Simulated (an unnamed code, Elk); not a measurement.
# WSO (model structure) sheet: optical absorption, part 2 of 2

A sheet has no bulk dielectric constant, so the results for WSO (model structure) are given per area. The cell was made here by substitution or stacking, whether or not such a phase is known. The cell is first relaxed with the unnamed code.

Elk 11.2.3 (patched build); DFT, PBE, all-electron APW+lo, Dirac cores, scalar-relativistic bands, independent-particle optical response without local fields.

So far: Set-up; Relaxation.

## (3) Ground state

The self-consistent density comes first; it also tells whether there is a gap, which decides the occupations and the need for a Drude term.

This step: DFT, PBE, all-electron APW+lo, Dirac cores, scalar-relativistic bands, ground state (Elk 11.2.3 (patched build)).

The cell differs from the one that the last finished run ended in (c 29.470 → 19.130 Å).

Input file elk.in:

```
tasks
  0
  120

xctype
  20

nempty
  30

lorbcnd
  .true.

rgkmax
  7.0

swidth
  0.0018375

maxscl
  100

epsengy
  1e-05

sppath
  './'

avec
  5.679421508912 0.000000000000 0.000000000000
  2.839710754456 4.918523305518 0.000000000000
  0.000000000000 0.000000000000 36.151135396317

atoms
  3
  'W.in'
  1
  0.333333333333 0.333333333333 0.512267412200   0.000 0.000 0.000
  'S.in'
  1
  1.000000000000 0.000000000000 0.426797717400   0.000 0.000 0.000
  'O.in'
  1
  1.000000000000 0.000000000000 0.573202282600   0.000 0.000 0.000

ngridk
  21 21 1
```

Launch:

```sh
$ OMP_NUM_THREADS=4 elk
```

Numbers of over 12 decimals in the logs are rounded to 6 here.

The program printed:

```text
┌─────────────────────────┐
│ Elk code version 11.2.3 │
└─────────────────────────┘

All units are atomic (Hartree, Bohr, etc.)

┌─────────────────────────────────────────────────┐
│ Ground-state run starting from atomic densities │
└─────────────────────────────────────────────────┘

Lattice vectors :
   5.679421509       0.000000000       0.000000000
   2.839710754       4.918523306       0.000000000
   0.000000000       0.000000000       36.15113540

Reciprocal lattice vectors :
   1.106307270     -0.6387268004       0.000000000
   0.000000000       1.277453601       0.000000000
   0.000000000       0.000000000      0.1738032634

Unit cell volume      :    1009.859086
Brillouin zone volume :   0.2456285406

Muffin-tin inner radius fraction :   0.1000000000E-01

Nuclei treated as point charges

Species : 1 (W)
 parameters loaded from : W.in
 name : tungsten
 nuclear charge    :   -74.00000000
 electronic charge :    74.00000000
 atomic mass :    335119.8193
 muffin-tin radius :    2.312497314
 number of radial points in muffin-tin :   1393
 inner part over the whole radius :   0.9982287907E-02
 number on inner part of muffin-tin    :    995
 approximate nuclear radius :   0.1010025921E-03
 number of mesh points to nuclear radius :    526
 atomic positions (lattice), magnetic fields (Cartesian) :
  1 :   0.00000000  0.00000000  0.00000000    0.00000000  0.00000000  0.00000000

Species : 2 (S)
 parameters loaded from : S.in
 name : sulphur
 nuclear charge    :   -16.00000000
 electronic charge :    16.00000000
 atomic mass :    58450.91931
 muffin-tin radius :    2.142940594
 number of radial points in muffin-tin :    793
 inner part over the whole radius :   0.9969299847E-02
 number on inner part of muffin-tin    :    554
 approximate nuclear radius :   0.6195814986E-04
 number of mesh points to nuclear radius :    251
 atomic positions (lattice), magnetic fields (Cartesian) :
  1 :   0.66666667  0.66666667  0.91453031    0.00000000  0.00000000  0.00000000

Species : 3 (O)
 parameters loaded from : O.in
 name : oxygen
 nuclear charge    :   -8.000000000
 electronic charge :    8.000000000
 atomic mass :    29165.12205
 muffin-tin radius :    1.526188791
 number of radial points in muffin-tin :    593
 inner part over the whole radius :   0.9981308053E-02
 number on inner part of muffin-tin    :    406
 approximate nuclear radius :   0.5115538663E-04
 number of mesh points to nuclear radius :    175
 atomic positions (lattice), magnetic fields (Cartesian) :
  1 :   0.66666667  0.66666667  0.06093487    0.00000000  0.00000000  0.00000000

Total number of atoms per unit cell :    3
Total muffin-tin volume :    107.9119920
 ratio of muffin-tin to unit cell volume :   0.1068584652

Spin treatment :
 spin-unpolarised

Number of Bravais lattice symmetries :   24
Number of crystal symmetries         :    6
Crystal has no inversion symmetry
Complex Hermitian eigensolver will be used

k-point grid :     21    21     1
k-point offset :    0.000000000       0.000000000       0.000000000
k-point set is reduced with full crystal symmetry group
Total number of k-points :       85

Muffin-tin radius times maximum |G+k| :    7.000000000
 using average radius
Maximum |G+k| for APW functions       :    3.510750679
Maximum (1/2)|G+k|²                   :    6.162685166
Maximum |G| for potential and density :    12.00000000
Constant for pseudocharge density :    7
 order of it for each species :   14  14  14
 order of it for pair densities of each species (exact exchange by exxq0 0: 14) :   13  11   4
Radial integration step length :    1

G-vector grid sizes :     24    24   140
Number of G-vectors :    29467

Maximum angular momentum used for
 APW functions            :    8
 outer part of muffin-tin :    6
 inner part of muffin-tin :    2

Total nuclear charge    :   -98.00000000
Total core charge       :    58.00000000
Total valence charge    :    40.00000000
Total excess charge     :    0.000000000
Total electronic charge :    98.00000000

Effective Wigner radius, rₛ :    1.349942791

Number of empty states         :     90
Total number of valence states :    111
Total number of core states    :     58

Conduction state local-orbitals added automatically
Third-order local-orbitals added for an l without core states : F
Total number of local-orbitals :    189

Exchange-correlation functional :     20     0     0
 Perdew-Burke-Ernzerhof, Phys. Rev. Lett. 77, 3865 (1996)
 gradient requirement :    1
 generalised gradient approximation (GGA)

Smearing type :    3
 Fermi-Dirac
Smearing width :   0.1837500000E-02
Effective electronic temperature (K) :    580.2366081

Mixing type :    3
 Broyden mixing, J. Phys. A: Math. Gen. 17, L317 (1984)

Kohn-Sham potential initialised from atomic data

┌──────────────────────────────┐
│ Self-consistent loop started │
└──────────────────────────────┘

┌─────────────────┐
│ Loop number : 1 │
└─────────────────┘

Energies :
 Fermi                       :    -0.94705617001891E-01
 sum of occupied eigenvalues :     -10203.310236281
 electron kinetic            :      18686.239421461
 core electron kinetic       :      18020.242901603
 Coulomb                     :     -34967.544117514
 Coulomb potential           :     -28434.529660688
 nuclear-nuclear             :      3171.8705527783
 electron-nuclear            :     -47850.848310299
 Hartree                     :      9711.4336400067
 Madelung                    :     -20750.279287170
 xc potential                :     -455.01999705448
 exchange                    :     -354.11107983406
 correlation                 :     -5.418732
 electron entropic           :    -0.45158969477755E-11
 total energy                :     -16640.834507681

Density of states at Fermi energy :   0.6211777872E-07
 (states/Hartree/unit cell)

Estimated indirect band gap :   0.7973276303E-01
 from k-point 1 to k-point 55
Estimated direct band gap   :   0.8414112646E-01
 at k-point 2

Charges :
 core                        :    58.00000000
 valence                     :    40.00000000
 interstitial                :    5.240775778
 muffin-tins (core leakage)
  species : 1 (W)
   atom 1                    :    70.81176697     (  0.4529422618E-05)
  species : 2 (S)
   atom 1                    :    14.56731678     (  0.1035149617E-03)
  species : 3 (O)
   atom 1                    :    7.380140467     ( -0.3023234996E-09)
 total in muffin-tins        :    92.75922422
 total calculated charge     :    97.99712832
 total charge                :    98.00000000
 error                       :   0.2871684494E-02

┌─────────────────┐
│ Loop number : 2 │
└─────────────────┘

Energies :
 Fermi                       :    -0.94441228191550E-01
 sum of occupied eigenvalues :     -10203.437330729
 electron kinetic            :      18686.119281484
 core electron kinetic       :      18020.052259678
 Coulomb                     :     -34967.701904917
 Coulomb potential           :     -28434.192148957
 nuclear-nuclear             :      3171.8705527783
 electron-nuclear            :     -47851.501501232
 Hartree                     :      9711.9290435365
 Madelung                    :     -20750.605830439
 xc potential                :     -455.36446325618
 exchange                    :     -354.11160700057
 correlation                 :     -5.418994
 electron entropic           :    -0.45244263156122E-11
 total energy                :     -16641.113224873

Density of states at Fermi energy :   0.6227286390E-07
 (states/Hartree/unit cell)

Estimated indirect band gap :   0.7957456530E-01
 from k-point 1 to k-point 55
Estimated direct band gap   :   0.8423063140E-01
 at k-point 21

Charges :
 core                        :    58.00000000
 valence                     :    40.00000000
 interstitial                :    5.244905242
 muffin-tins (core leakage)
  species : 1 (W)
   atom 1                    :    70.82340104     (  0.4521332386E-05)
  species : 2 (S)
   atom 1                    :    14.56793641     (  0.1035381203E-03)
  species : 3 (O)
   atom 1                    :    7.363757308     (  0.2797628795E-10)
 total in muffin-tins        :    92.75509476
 total calculated charge     :    97.99713314
 total charge                :    98.00000000
 error                       :   0.2866859812E-02

RMS change in Kohn-Sham potential (target) :   0.8756843016     (  0.1000000000E-05)
Absolute change in total energy (target)   :   0.2787171914     (  0.1000000000E-04)

[... 15 loops left out ...]

┌──────────────────┐
│ Loop number : 18 │
└──────────────────┘

Energies :
 Fermi                       :    -0.25412829827938E-01
 sum of occupied eigenvalues :     -10200.834468412
 electron kinetic            :      18690.382467366
 core electron kinetic       :      18019.870416089
 Coulomb                     :     -34971.437868457
 Coulomb potential           :     -28421.320813277
 nuclear-nuclear             :      3171.8705527783
 electron-nuclear            :     -47871.863272680
 Hartree                     :      9728.5548514438
 Madelung                    :     -20760.777461819
 xc potential                :     -469.89612250091
 exchange                    :     -354.15310811534
 correlation                 :     -5.425966
 electron entropic           :    -0.24139137151379E-09
 total energy                :     -16640.634474877

Density of states at Fermi energy :   0.4072741816E-05
 (states/Hartree/unit cell)

Estimated indirect band gap :   0.5684911167E-01
 from k-point 1 to k-point 85
Estimated direct band gap   :   0.8579149749E-01
 at k-point 21

Charges :
 core                        :    58.00000000
 valence                     :    40.00000000
 interstitial                :    5.296810081
 muffin-tins (core leakage)
  species : 1 (W)
   atom 1                    :    71.31677953     (  0.4282479004E-05)
  species : 2 (S)
   atom 1                    :    14.49959763     (  0.1040217044E-03)
  species : 3 (O)
   atom 1                    :    6.886812764     (  0.5145184723E-08)
 total in muffin-tins        :    92.70318992
 total calculated charge     :    97.99736021
 total charge                :    98.00000000
 error                       :   0.2639792516E-02

RMS change in Kohn-Sham potential (target) :   0.1383970608E-06 (  0.1000000000E-05)
Absolute change in total energy (target)   :   0.7254730008E-05 (  0.1000000000E-04)

Convergence targets achieved

┌──────────────────┐
│ Loop number : 19 │
└──────────────────┘

Energies :
 Fermi                       :    -0.25412837221694E-01
 sum of occupied eigenvalues :     -10200.834471379
 electron kinetic            :      18690.382466786
 core electron kinetic       :      18019.870415047
 Coulomb                     :     -34971.437870561
 Coulomb potential           :     -28421.320809627
 nuclear-nuclear             :      3171.8705527783
 electron-nuclear            :     -47871.863280535
 Hartree                     :      9728.5548571958
 Madelung                    :     -20760.777465747
 xc potential                :     -469.89612853798
 exchange                    :     -354.15310812325
 correlation                 :     -5.425966
 electron entropic           :    -0.24139217692705E-09
 total energy                :     -16640.634477571

Density of states at Fermi energy :   0.4072756247E-05
 (states/Hartree/unit cell)

Estimated indirect band gap :   0.5684909837E-01
 from k-point 1 to k-point 85
Estimated direct band gap   :   0.8579149145E-01
 at k-point 2

Charges :
 core                        :    58.00000000
 valence                     :    40.00000000
 interstitial                :    5.296810105
 muffin-tins (core leakage)
  species : 1 (W)
   atom 1                    :    71.31677962     (  0.4282479203E-05)
  species : 2 (S)
   atom 1                    :    14.49959772     (  0.1040217033E-03)
  species : 3 (O)
   atom 1                    :    6.886812552     (  0.5146013171E-08)
 total in muffin-tins        :    92.70318989
 total calculated charge     :    97.99736021
 total charge                :    98.00000000
 error                       :   0.2639792550E-02

┌──────────────────────────────┐
│ Self-consistent loop stopped │
└──────────────────────────────┘

Warning : core states of species 2 leak from the muffin-tin :   0.1040217033E-03

Warning : the occupied levels lie far from the species files' linearisation energy :   0.3616062849

Wrote STATE.OUT
```

This step gave:

* total energy: -16641 Ha
* Fermi energy: -0.6915 eV
* DOS at the Fermi level: 1.50e-7 states/eV/cell
* gap on the k-mesh: 1.547 eV
* direct gap on the mesh: 2.335 eV

There is a gap, 1.55 eV on this mesh (points off the mesh can give less), so no carriers' term is needed.

## (4) Independent particles

With the density converged, the vertical transitions are summed over the zone.

This step: DFT, PBE, all-electron APW+lo, Dirac cores, scalar-relativistic bands, independent-particle optical response without local fields (Elk 11.2.3 (patched build)).

Edit elk.in of step 3 so:

```diff
@@ -1,4 +1,7 @@
 tasks
-  0
-  120
+  121
+
+optcomp
+  1 1
+  3 3
 
@@ -17,9 +20,7 @@
 swidth
-  0.0018375
+  0.0073499
 
-maxscl
-  100
-
-epsengy
-  1e-05
+wplot
+  400 100 0
+  0.0 0.55124
```

Launch:

```sh
$ OMP_NUM_THREADS=4 elk
```

The program printed:

```text
┌─────────────────────────────────┐
│ Elk code version 11.2.3 started │
└─────────────────────────────────┘

Info(readinput): the functional depends on the density's gradient
 muffin-tin radial points multiplied by    2.00000
 (not where nrmtscf is given)

┌────────────────────┐
│ Current task : 121 │
└────────────────────┘
Info(checkmt): changed muffin-tin radius of species 1 (W) from   2.8000 to   2.3125
Info(checkmt): changed muffin-tin radius of species 2 (S) from   2.2000 to   2.1429
Info(checkmt): changed muffin-tin radius of species 3 (O) from   1.8000 to   1.5262

Info(findsymcrys): atomic basis shift (lattice) :
  0.6666666667      0.6666666667      0.4877325878
See GEOMETRY.OUT for new atomic positions

Info(dielectric):
 dielectric tensor written to EPSILON_ij.OUT
 optical conductivity written to SIGMA_ij.OUT
 for components
  i = 1, j = 1
  i = 3, j = 3

┌──────────────────┐
│ Elk code stopped │
└──────────────────┘
```

Numbers from this step:

- static polarisability along x: 5.425 Å
- strongest absorbance peak: 4.986 eV
- peak absorbance: 19.94 %

Values under the direct gap are tails of Lorentzian lines. Table of absorbance of the free sheet, E ∥ x by photon energy; read off at these points:

```tsv
photon energy (eV)	absorbance of the free sheet, E ∥ x (%)
0.00	0
0.50	0.0244
1.00	0.116
1.50	0.368
2.00	1.37
2.50	7.61
3.00	11.5
3.30	12.6
3.50	11.6
4.00	10.4
4.50	13.5
5.00	19.9
5.50	14.9
6.00	14.7
6.50	12.3
7.00	11.3
7.50	12.9
8.00	12.5
8.50	14.4
9.00	12.9
9.50	10.0
10.00	9.63
10.50	9.58
11.00	8.35
11.50	9.33
12.00	9.35
12.50	9.19
13.00	5.83
13.50	6.03
14.00	6.88
14.50	6.01
```

Values under the direct gap are tails of Lorentzian lines. Table of Im polarisability per area, E ∥ x by photon energy; read off at these points:

```tsv
photon energy (eV)	Im polarisability per area, E ∥ x (Å)
0.00	0
0.50	0.0766
1.00	0.182
1.50	0.387
2.00	1.09
2.50	5.21
3.00	6.82
3.26	6.96
3.50	5.91
4.00	4.61
4.50	5.48
5.00	7.93
5.50	5.03
6.00	4.53
6.50	3.42
7.00	2.86
7.50	3.11
8.00	2.82
8.50	3.14
9.00	2.61
9.50	1.85
10.00	1.68
10.50	1.59
11.00	1.31
11.50	1.41
12.00	1.35
12.50	1.28
13.00	0.751
13.50	0.747
14.00	0.831
14.50	0.694
```

Table of Re polarisability per area, E ∥ x by photon energy:

```tsv
photon energy (eV)	Re polarisability per area, E ∥ x (Å)
0.0	5.43
0.5	5.52
1.0	5.82
1.5	6.47
2.0	7.91
2.5	8.65
3.0	5.23
3.5	2.46
4.0	3.42
4.5	3.08
5.0	0.811
5.5	-0.773
6.0	-0.913
6.5	-1.15
7.0	-0.566
7.5	-0.485
8.0	-0.656
8.5	-0.922
9.0	-1.55
9.5	-1.44
10.0	-1.15
10.5	-1.25
11.0	-1.02
11.5	-0.850
12.0	-1.00
12.5	-1.26
13.0	-1.12
13.5	-0.817
14.0	-0.864
14.5	-0.813
```

## (5) Results

- static polarisability along x: 5.43 Å
- strongest absorbance peak: 4.99 eV
- peak absorbance: 19.9 %

In words: At this level (PBE, independent particles) the WSO sheet has a static in-plane polarisability of 5.43 Å and absorbs 3.5 % of green light at normal incidence. In the base run the highest peak of the absorbance is 19.9 % of normally incident light, at 4.99 eV (E ∥ x, up to 15 eV). On the mesh the gap is 1.55 eV and the least direct gap 2.33 eV, so on this mesh the band edges lie at different points. Excitons and phonon-assisted transitions are missing, and so are local fields; PBE gaps are as a rule too small, which pulls the onset down and the polarisability up. Spin-orbit coupling is left out although heavy atoms are present. The sum runs over mesh points, so small or evenly spaced maxima can still be ripples of the mesh. In the base run the cell is 19.1 Å high, and the in-plane polarisability is (ε − 1) times that height over 4π; a run in another cell uses its own height. Besides steps told in other documents, this task had 3 steps that ran out of time; those not told in a step above aren't shown.

[Machine, clock and banner lines and Python warnings are left out of the logs.]

[Logs are printed without paths, hosts, clocks, repeated set-up lines and the standing remarks that a program may print on its own settings, such as how far it seeks lower states.]

[Hosts, paths, dates, database ids (printed as entryN), source tags and the programs' standing remarks are cut or masked in the printed files.]
